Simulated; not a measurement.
# V_Mg (0) in a 56-atom cell of MgSc2S4 (Fd-3m)

Wanted: the geometry of V_Mg at charge 0 in MgSc2S4 (Fd-3m), and the states that it brings. We take a cell of 56 host atoms with 1 Mg taken out.

Method: plane-wave PAW DFT, PBEsol; relaxation and single points of a defect supercell.

**1. The structure**

The cell holds 55 atoms: 7 Mg, 16 Sc and 32 S. Its edges and angles: a = 10.581 Å, b = 10.581 Å, c = 10.581 Å, α = 90.0°, β = 90.0°, γ = 90.0°. It derives from MgSc2S4 (space group Fd-3m). Nearest the centre at fractional (0.250, 0.750, 0.750): S25 at 2.44 Å, S41 at 2.44 Å, S37 at 2.44 Å, S53 at 2.44 Å, Sc20 at 4.39 Å, Sc11 at 4.39 Å, Sc17 at 4.39 Å, Sc12 at 4.39 Å.

Screening for the image-charge correction: ε∞ = 6.61, ε0 = 15.67, from a response run on this crystal (DFPT, PBEsol) at that run's own cell.

The cell's shortest repeat is 10.6 Å.

**2. Relaxing the atoms, PBEsol**

Random displacements of about 0.05 Å break the site symmetry at the start, so that the relaxation can reach a distorted minimum if there is one. Forces are taken at one point at (¼, ¼, ¼).

Contents of q0.relax/input.yaml:

```yaml
crystal:
  lattice:
    - [10.58071308, 0.0, 0.0]
    - [0.0, 10.58071308, 0.0]
    - [0.0, 0.0, 10.58071308]
  atoms:
    - { symbol: Mg, position: [0.0, 0.0, 0.0] }
    - { symbol: Mg, position: [0.0, 0.5, 0.5] }
    - { symbol: Mg, position: [0.5, 0.0, 0.5] }
    - { symbol: Mg, position: [0.5, 0.5, 0.0] }
    - { symbol: Mg, position: [0.25, 0.25, 0.25] }
    - { symbol: Mg, position: [0.75, 0.25, 0.75] }
    - { symbol: Mg, position: [0.75, 0.75, 0.25] }
    - { symbol: Sc, position: [0.125, 0.125, 0.625] }
    - { symbol: Sc, position: [0.125, 0.625, 0.125] }
    - { symbol: Sc, position: [0.625, 0.125, 0.125] }
    - { symbol: Sc, position: [0.625, 0.625, 0.625] }
    - { symbol: Sc, position: [0.375, 0.375, 0.625] }
    - { symbol: Sc, position: [0.375, 0.875, 0.125] }
    - { symbol: Sc, position: [0.875, 0.375, 0.125] }
    - { symbol: Sc, position: [0.875, 0.875, 0.625] }
    - { symbol: Sc, position: [0.375, 0.125, 0.875] }
    - { symbol: Sc, position: [0.375, 0.625, 0.375] }
    - { symbol: Sc, position: [0.875, 0.125, 0.375] }
    - { symbol: Sc, position: [0.875, 0.625, 0.875] }
    - { symbol: Sc, position: [0.125, 0.375, 0.875] }
    - { symbol: Sc, position: [0.125, 0.875, 0.375] }
    - { symbol: Sc, position: [0.625, 0.375, 0.375] }
    - { symbol: Sc, position: [0.625, 0.875, 0.875] }
    - { symbol: S, position: [0.38308278, 0.11691722, 0.11691722] }
    - { symbol: S, position: [0.38308278, 0.61691722, 0.61691722] }
    - { symbol: S, position: [0.88308278, 0.11691722, 0.61691722] }
    - { symbol: S, position: [0.88308278, 0.61691722, 0.11691722] }
    - { symbol: S, position: [0.36691722, 0.36691722, 0.86691722] }
    - { symbol: S, position: [0.36691722, 0.86691722, 0.36691722] }
    - { symbol: S, position: [0.86691722, 0.36691722, 0.36691722] }
    - { symbol: S, position: [0.86691722, 0.86691722, 0.86691722] }
    - { symbol: S, position: [0.36691722, 0.13308278, 0.63308278] }
    - { symbol: S, position: [0.36691722, 0.63308278, 0.13308278] }
    - { symbol: S, position: [0.86691722, 0.13308278, 0.13308278] }
    - { symbol: S, position: [0.86691722, 0.63308278, 0.63308278] }
    - { symbol: S, position: [0.11691722, 0.11691722, 0.38308278] }
    - { symbol: S, position: [0.11691722, 0.61691722, 0.88308278] }
    - { symbol: S, position: [0.61691722, 0.11691722, 0.88308278] }
    - { symbol: S, position: [0.61691722, 0.61691722, 0.38308278] }
    - { symbol: S, position: [0.38308278, 0.38308278, 0.38308278] }
    - { symbol: S, position: [0.38308278, 0.88308278, 0.88308278] }
    - { symbol: S, position: [0.88308278, 0.38308278, 0.88308278] }
    - { symbol: S, position: [0.88308278, 0.88308278, 0.38308278] }
    - { symbol: S, position: [0.13308278, 0.36691722, 0.63308278] }
    - { symbol: S, position: [0.13308278, 0.86691722, 0.13308278] }
    - { symbol: S, position: [0.63308278, 0.36691722, 0.13308278] }
    - { symbol: S, position: [0.63308278, 0.86691722, 0.63308278] }
    - { symbol: S, position: [0.13308278, 0.13308278, 0.86691722] }
    - { symbol: S, position: [0.13308278, 0.63308278, 0.36691722] }
    - { symbol: S, position: [0.63308278, 0.13308278, 0.36691722] }
    - { symbol: S, position: [0.63308278, 0.63308278, 0.86691722] }
    - { symbol: S, position: [0.11691722, 0.38308278, 0.11691722] }
    - { symbol: S, position: [0.11691722, 0.88308278, 0.61691722] }
    - { symbol: S, position: [0.61691722, 0.38308278, 0.61691722] }
    - { symbol: S, position: [0.61691722, 0.88308278, 0.11691722] }
  host:
    repeats: [1, 1, 1]
    atoms:
      - { symbol: Mg, position: [0.0, 0.0, 0.0] }
      - { symbol: Mg, position: [0.0, 0.5, 0.5] }
      # ... 54 more atoms of the perfect host
basis:
  ecutwfc: 420
  xc_grid: 2
hamiltonian:
  xc: pbesol
kpoints:
  mp_grid: { grid: [1, 1, 1], shift: [0.25, 0.25, 0.25] }
scf:
  occupations: { method: fixed }
  max_iter: 80
output:
  forces: true
  charged_corrections:
    epsilon: 6.61
    static_epsilon: 15.67
    defect_position: [0.25, 0.75, 0.75]
relax:
  f_tol: 0.02
  max_steps: 80
  random_displacement: { amplitude: 0.05, seed: 8257 }
checkpoint:
  write: "../q0.relax.run"
  compress: false
  write_wavefunctions: true
  write_every: 100000
```

Started as:

```sh
dft run input.yaml --threads 4 --pin off --max-ram 14131MiB --backend cpu --events-out ev --progress --plain --runs-dir out
```

Numbers of over 12 decimals in the logs are rounded to 6 here.

Output:

```text
[... repeated set-up lines and file paths are left out, and long positions are rounded to six places ...]
Engine: dft, aarch64-unknown-linux-gnu
Pseudopotentials: kind: paw
Pseudopotential: Mg, paw, valence charge 10, recommended cutoff 420 eV (normal), Mg.paw
Pseudopotential: Sc, paw, valence charge 11, recommended cutoff 420 eV (normal), Sc.paw
Pseudopotential: S, paw, valence charge 6, recommended cutoff 420 eV (normal), S.paw
Functional definition: PBEsol
  exchange = pbesol_x
  correlation = pbesol_c
Crystal: 55 atoms, lattice volume = 1184.527 Å³
Basis set: ecut = 420 eV, 23031 PW (Γ), exchange–correlation on 144×144×144 points (8 copies of the dense FFT grid, shifted against one another)
Bands: 274, of which v1, the nominal top of the filled ones, is band 219 counted from 1 (218 counted from 0)
Symmetry: 1 space group operations
k-points: 1
Non-local potential: Mg, projectors of the file, l = 0: 3, l = 1: 2, l = 2: 1
Non-local potential: Sc, projectors of the file, l = 0: 3, l = 1: 2, l = 2: 3, l = 3: 1
Non-local potential: S, projectors of the file, l = 0: 2, l = 1: 2, l = 2: 2
PAW form: soft (Blöchl's): semilocal exchange-correlation on the pseudo side does not see the compensation charge
PAW frozen core: Mg, regenerated for the run's functional, and the local potential with it (the file was generated under x = pbe(κ = 0.804, μ = 0.219515), c = pbe(β = 0.066725))
PAW frozen core: Sc, regenerated for the run's functional, and the local potential with it (the file was generated under x = pbe(κ = 0.804, μ = 0.219515), c = pbe(β = 0.066725))
PAW frozen core: S, regenerated for the run's functional, and the local potential with it (the file was generated under x = pbe(κ = 0.804, μ = 0.219515), c = pbe(β = 0.066725))
PAW one-centre angular grid: Mg, 110 points (default); XC on 64 Gauss nodes
PAW one-centre angular grid: Sc, 590 points (default); XC on 64 Gauss nodes
PAW one-centre angular grid: S, 110 points (default); XC on 64 Gauss nodes
Initial density: superposition of atomic densities (neutral atoms: chi_scale 0, normalization atom), corrected by the library's trained network
Initial wavefunctions: pseudopotential atomic-orbital guess
Functional: x = pbesol(κ = 0.804, μ = 0.123457), c = pbesol(β = 0.046)
SCF iter   1: F=—  HF=-75579.145180 eV  |F-HF|=—  |Δ(HF+E_count)|=         —  Δρ=7.14e-3  dr2=1.52e0  ethr=1.77e-3  ⟨swp⟩=4.0  Hψ=856  notcnv=0  defer=51
preconditioner: auto → Resta (q_TF=auto, 2.311 Å⁻¹)  ε∞=6.3  [insulator: Δε(μ)=0.033 eV  Ē_g=7.452 eV  n_scr=250 (ndim 8)  ℏωp=17.2 eV  f_vac=0.028  ε∞_Penn≈6.3]
SCF iter   2: F=—  HF=-75578.993786 eV  |F-HF|=—  |Δ(HF+E_count)|=   1.51e-1  Δρ=5.57e-3  dr2=7.87e-1  ethr=3.46e-4  ⟨swp⟩=3.0  Hψ=394  notcnv=0  defer=53
SCF iter   3: F=—  HF=-75578.920893 eV  |F-HF|=—  |Δ(HF+E_count)|=   7.29e-2  Δρ=3.21e-3  dr2=1.92e-1  ethr=1.80e-4  ⟨swp⟩=3.0  Hψ=328  notcnv=0  defer=53
SCF iter   4: F=—  HF=-75578.900635 eV  |F-HF|=—  |Δ(HF+E_count)|=   2.03e-2  Δρ=1.28e-3  dr2=3.35e-2  ethr=4.39e-5  ⟨swp⟩=2.0  Hψ=230  notcnv=0  defer=53
SCF iter   5: F=—  HF=-75578.903171 eV  |F-HF|=—  |Δ(HF+E_count)|=   2.54e-3  Δρ=2.76e-3  dr2=1.42e-1  ethr=7.65e-6  ⟨swp⟩=3.0  Hψ=328  notcnv=0  defer=53  recentre
SCF iter   6: F=—  HF=-75578.897100 eV  |F-HF|=—  |Δ(HF+E_count)|=   6.07e-3  Δρ=8.39e-4  dr2=1.21e-2  ethr=7.65e-6  ⟨swp⟩=2.0  Hψ=327  notcnv=0  defer=53
SCF iter   7: F=—  HF=-75578.896833 eV  |F-HF|=—  |Δ(HF+E_count)|=   2.67e-4  Δρ=2.68e-4  dr2=1.02e-3  ethr=2.75e-6  ⟨swp⟩=1.0  Hψ=226  notcnv=0  defer=49
SCF iter   8: F=—  HF=-75578.897607 eV  |F-HF|=—  |Δ(HF+E_count)|=   7.74e-4  Δρ=2.99e-4  dr2=1.45e-3  ethr=2.33e-7  ⟨swp⟩=2.0  Hψ=373  notcnv=0  defer=48
SCF iter   9: F=—  HF=-75578.897738 eV  |F-HF|=—  |Δ(HF+E_count)|=   1.32e-4  Δρ=4.48e-4  dr2=3.62e-3  ethr=2.33e-7  ⟨swp⟩=2.0  Hψ=228  notcnv=0  defer=48  recentre
SCF iter  10: F=—  HF=-75578.897684 eV  |F-HF|=—  |Δ(HF+E_count)|=   5.38e-5  Δρ=3.20e-4  dr2=1.76e-3  ethr=2.33e-7  ⟨swp⟩=2.0  Hψ=227  notcnv=0  defer=48
SCF iter  11: F=—  HF=-75578.897661 eV  |F-HF|=—  |Δ(HF+E_count)|=   2.31e-5  Δρ=2.87e-5  dr2=1.49e-5  ethr=2.33e-7  ⟨swp⟩=1.0  Hψ=226  notcnv=0  defer=48
SCF iter  12: F=-75578.897666 eV  HF=-75578.897665 eV  |F-HF|=4.12e-7  |Δ(HF+E_count)|=   3.92e-6  Δρ=7.44e-6  dr2=7.69e-7  ethr=2.28e-9  ⟨swp⟩=3.0  Hψ=672  notcnv=0
SCF 1 converged in 12 iterations: F = -75578.897666 eV  dr2 = 7.69e-7
  greatest PAW one-centre occupation: 1.000 electrons in one spin orbital (limit 2), on the Mg atom at site 0 (counted from 0), in its partial waves of l = 0
relax step   1: F+E_penalty+E_count = -75578.89766565 eV  Δ(F+E_penalty+E_count) = +0.000e0 eV  max|allowed force component| = 1.070e0 eV/Å  Δτ_max = 0.0000 Å  (12 SCF iters, dr2 threshold 1.00e-5 eV, accepted)
[... the SCF cycles and remarks between the steps are left out from here to the last step ...]
relax step   2: F+E_penalty+E_count = -75579.60709314 eV  Δ(F+E_penalty+E_count) = -7.094e-1 eV  max|allowed force component| = 3.543e-1 eV/Å  Δτ_max = 0.1410 Å  (12 SCF iters, dr2 threshold 7.16e-5 eV, accepted)
relax step   3: F+E_penalty+E_count = -75579.74725566 eV  Δ(F+E_penalty+E_count) = -1.402e-1 eV  max|allowed force component| = 8.769e-2 eV/Å  Δτ_max = 0.0752 Å  (25 SCF iters, dr2 threshold 7.84e-6 eV, accepted)
relax step   4: F+E_penalty+E_count = -75579.74083329 eV  Δ(F+E_penalty+E_count) = +6.422e-3 eV  max|allowed force component| = 4.882e-2 eV/Å  Δτ_max = 0.0343 Å  (9 SCF iters, dr2 threshold 4.81e-7 eV, rejected (line search))
relax step   5: F+E_penalty+E_count = -75579.75168670 eV  Δ(F+E_penalty+E_count) = -4.431e-3 eV  max|allowed force component| = 2.112e-2 eV/Å  Δτ_max = 0.0171 Å  (14 SCF iters, accepted)
SCF iter   1: F=—  HF=-75579.752236 eV  |F-HF|=—  |Δ(HF+E_count)|=         —  Δρ=3.00e-4  dr2=1.15e-3  ethr=6.70e-7  ⟨swp⟩=5.0  Hψ=502  notcnv=0  defer=53
SCF iter   2: F=—  HF=-75579.752524 eV  |F-HF|=—  |Δ(HF+E_count)|=   2.88e-4  Δρ=1.11e-3  dr2=1.58e-2  ethr=2.62e-7  ⟨swp⟩=2.0  Hψ=457  notcnv=0  defer=53  recentre
SCF iter   3: F=—  HF=-75579.752187 eV  |F-HF|=—  |Δ(HF+E_count)|=   3.37e-4  Δρ=4.42e-4  dr2=2.35e-3  ethr=2.62e-7  ⟨swp⟩=1.0  Hψ=226  notcnv=0  defer=48
SCF iter   4: F=—  HF=-75579.752115 eV  |F-HF|=—  |Δ(HF+E_count)|=   7.23e-5  Δρ=6.62e-5  dr2=4.67e-5  ethr=2.62e-7  ⟨swp⟩=1.0  Hψ=226  notcnv=0  defer=48
SCF iter   5: F=—  HF=-75579.751811 eV  |F-HF|=—  |Δ(HF+E_count)|=   3.03e-4  Δρ=3.77e-5  dr2=1.80e-5  ethr=1.07e-8  ⟨swp⟩=2.0  Hψ=391  notcnv=0  defer=48
SCF iter   6: F=—  HF=-75579.751811 eV  |F-HF|=—  |Δ(HF+E_count)|=   3.59e-7  Δρ=2.73e-5  dr2=9.88e-6  ethr=4.11e-9  ⟨swp⟩=1.0  Hψ=226  notcnv=0  defer=48
SCF iter   7: F=—  HF=-75579.751812 eV  |F-HF|=—  |Δ(HF+E_count)|=   8.40e-7  Δρ=5.66e-5  dr2=3.99e-5  ethr=2.26e-9  ⟨swp⟩=1.0  Hψ=226  notcnv=0  defer=48  recentre
SCF iter   8: F=—  HF=-75579.751811 eV  |F-HF|=—  |Δ(HF+E_count)|=   8.40e-7  Δρ=4.61e-6  dr2=3.05e-7  ethr=2.26e-9  ⟨swp⟩=1.0  Hψ=226  notcnv=0  defer=48
SCF iter   9: F=-75579.751812 eV  HF=-75579.751812 eV  |F-HF|=2.47e-8  |Δ(HF+E_count)|=   6.61e-8  Δρ=2.13e-6  dr2=6.68e-8  ethr=2.28e-11  ⟨swp⟩=4.0  Hψ=880  notcnv=0
SCF 6 converged in 9 iterations: F = -75579.751812 eV  dr2 = 6.68e-8
relax step   6: F+E_penalty+E_count = -75579.75181154 eV  Δ(F+E_penalty+E_count) = -1.248e-4 eV  max|allowed force component| = 1.417e-2 eV/Å  Δτ_max = 0.0052 Å  (9 SCF iters, accepted)
NSCF: frozen V_eff on 1 k-points
the band table was solved once a step of the walk had ended and its energy, with any forces and stress, was formed, with the checks that follow a solve (1193 applications of the Hamiltonian). They found nothing against the state; [...]
SCF converged after 9 iterations
Free energy (F): -75579.751812 eV
Harris-Foulkes:  -75579.751812 eV  (|F-HF|=2.47e-8)
Internal energy: -75579.751812 eV  (E = F + TS)
E sigma→0 (E₀):  -75579.751812 eV
Fermi energy:    5.614897 eV
--- Per-component energies (eV) ---
  E_band       = -5565.419365
  E_kinetic    = 8156.006803
  E_local      = -32671.905603  (includes V_loc(G=0)·N_el)
  E_nonlocal   = 2880.619855
  E_hartree    = 11701.075311
  E_xc         = -4962.746985
  E_vxc        = -5155.733304  (∫ρ·V_xc dr)
  E_paw        = -35559.663815  (= ΣΔE_a)
  E_vpaw       = -2176.557786  (= ΣTr[D̂ρ^β])
  E_aug_tail   = 0.000196  (compensation charges beyond the density's cutoff)
  E_ewald      = -25127.596388
  E_core_change = 4.458814  (= ΣΔE_core)
  E_smearing   = -0.000000  (= −TS)
  E_closure    = 0.000000  (closes the sum)
  Σ components = -75579.751812   (vs F -75579.751812, Δ=0.00e0)
--- Forces (eV/Å), atoms counted from 1 ---
  atom   1  Mg    -0.00362852     0.00481440     0.00232402
  atom   2  Mg     0.00106405    -0.00265671    -0.00388237
  [... 5 atoms left out ...]
  atom   8  Sc     0.00148645     0.00226562    -0.00138118
  [... 3 atoms left out ...]
  atom  12  Sc    -0.00026153    -0.00069548    -0.00328335
  atom  13  Sc     0.00753007     0.00503698     0.00001274
  [... 1 atom left out ...]
  atom  15  Sc    -0.00228230     0.00538198    -0.00460975
  [... 3 atoms left out ...]
  atom  19  Sc     0.00006865    -0.00245065     0.00257032
  atom  20  Sc    -0.00324947     0.00056379     0.00010300
  [... 4 atoms left out ...]
  atom  25  S     -0.00138420     0.00004925     0.00316770
  [... 11 atoms left out ...]
  atom  37  S      0.00009092    -0.00076071     0.00482778
  [... 3 atoms left out ...]
  atom  41  S     -0.00320033    -0.00131035     0.00338516
  [... 11 atoms left out ...]
  atom  53  S     -0.00596341    -0.00509149     0.00602187
  [... 2 atoms left out ...]
  max |Σ_I F_I| component: 5.59e-5 eV/Å
--- Band table (eV) ---
  k-point 0: bands = ["-68.7087", "-68.7081", "-68.7079", "-68.7012", [... 266 left out ...] "9.8307", "9.8317", "9.8324", "9.8884"]
--- Relaxed structure (6 steps of the walk, 5 accepted, 0 SCFs on fresh bases) ---
  F+E_penalty+E_count = -75579.75181154 eV   max|allowed force component| = 1.417e-2 eV/Å
  atoms:
    - { symbol: Mg, position: [0.002646, -0.001838, -0.002152] }
    - { symbol: Mg, position: [0.002878, 0.503126, 0.502876] }
    [... 5 atoms left out ...]
    - { symbol: Sc, position: [0.126260, 0.119848, 0.625795] }
    [... 3 atoms left out ...]
    - { symbol: Sc, position: [0.374043, 0.381355, 0.626111] }
    - { symbol: Sc, position: [0.374333, 0.875795, 0.118249] }
    [... 1 atom left out ...]
    - { symbol: Sc, position: [0.880134, 0.875490, 0.625530] }
    [... 3 atoms left out ...]
    - { symbol: Sc, position: [0.881167, 0.626479, 0.873841] }
    - { symbol: Sc, position: [0.125644, 0.380089, 0.875081] }
    [... 4 atoms left out ...]
    - { symbol: S, position: [0.383177, 0.618118, 0.616166] }
    [... 11 atoms left out ...]
    - { symbol: S, position: [0.117971, 0.616508, 0.882904] }
    [... 3 atoms left out ...]
    - { symbol: S, position: [0.382546, 0.882590, 0.882235] }
    [... 11 atoms left out ...]
    - { symbol: S, position: [0.116548, 0.883324, 0.617739] }
    [... 2 atoms left out ...]
```

Elapsed: 1.8 min, on 4 threads of Arm Neoverse V2, shared host; peak memory 1.9 GiB.

Relaxation path:

| step | energy less that of the first step (eV) | largest force component (eV/Å) |
| --- | --- | --- |
| 1 | 0.0000 | 1.0705 |
| 2 | -0.7094 | 0.3543 |
| 3 | -0.8496 | 0.0877 |
| 4 | -0.8432 | 0.0488 |
| 5 | -0.8540 | 0.0211 |
| 6 | -0.8541 | 0.0142 |

Relaxation step 4 was tried and not accepted.

The atoms that moved most (Å, from the sites as typed, ahead of the random displacement, the mean shift of all atoms taken out):

| atom | dx | dy | dz | length |
| --- | --- | --- | --- | --- |
| Sc16 | 0.004 | -0.073 | -0.012 | 0.074 |
| Sc23 | -0.073 | -0.010 | 0.004 | 0.073 |
| Sc13 | -0.011 | 0.004 | -0.072 | 0.073 |
| Sc21 | 0.012 | -0.013 | 0.063 | 0.065 |
| Sc12 | -0.014 | 0.063 | 0.011 | 0.065 |
| Sc19 | 0.061 | 0.011 | -0.013 | 0.064 |
| Sc11 | -0.059 | 0.009 | 0.010 | 0.061 |
| Sc8 | 0.010 | -0.059 | 0.008 | 0.060 |

The largest force component ends at 0.0142 eV/Å, within the tolerance of 0.02 eV/Å. The energy fell by 0.85 eV, counted from the randomly displaced start.

Neighbours of the ideal centre at the end:

| atom | distance (Å) |
| --- | --- |
| S41 | 2.427 |
| S37 | 2.434 |
| S25 | 2.437 |
| S53 | 2.438 |
| Sc19 | 4.319 |
| Sc12 | 4.319 |
| Sc21 | 4.321 |
| Sc13 | 4.322 |
| Sc16 | 4.324 |
| Sc23 | 4.324 |
| Sc9 | 4.327 |
| Sc11 | 4.329 |
| Sc8 | 4.331 |
| Sc20 | 4.336 |
| Sc15 | 4.337 |
| Sc17 | 4.339 |

(Continued in part 2 of 2.)

[Logs are printed without paths, hosts, clocks, repeated set-up lines and the standing remarks that a program may print on its own settings, such as how far it seeks lower states.]

[Hosts, paths, dates, database ids (printed as entryN), source tags and the programs' standing remarks are cut or masked in the printed files.]

[A defect's name tells the site on which it was built; relaxed atoms can leave that site.]

[For some hosts the program warned that the k-mesh of the response run may be too coarse for force constants and the static dielectric constant; such warnings are not shown here.]
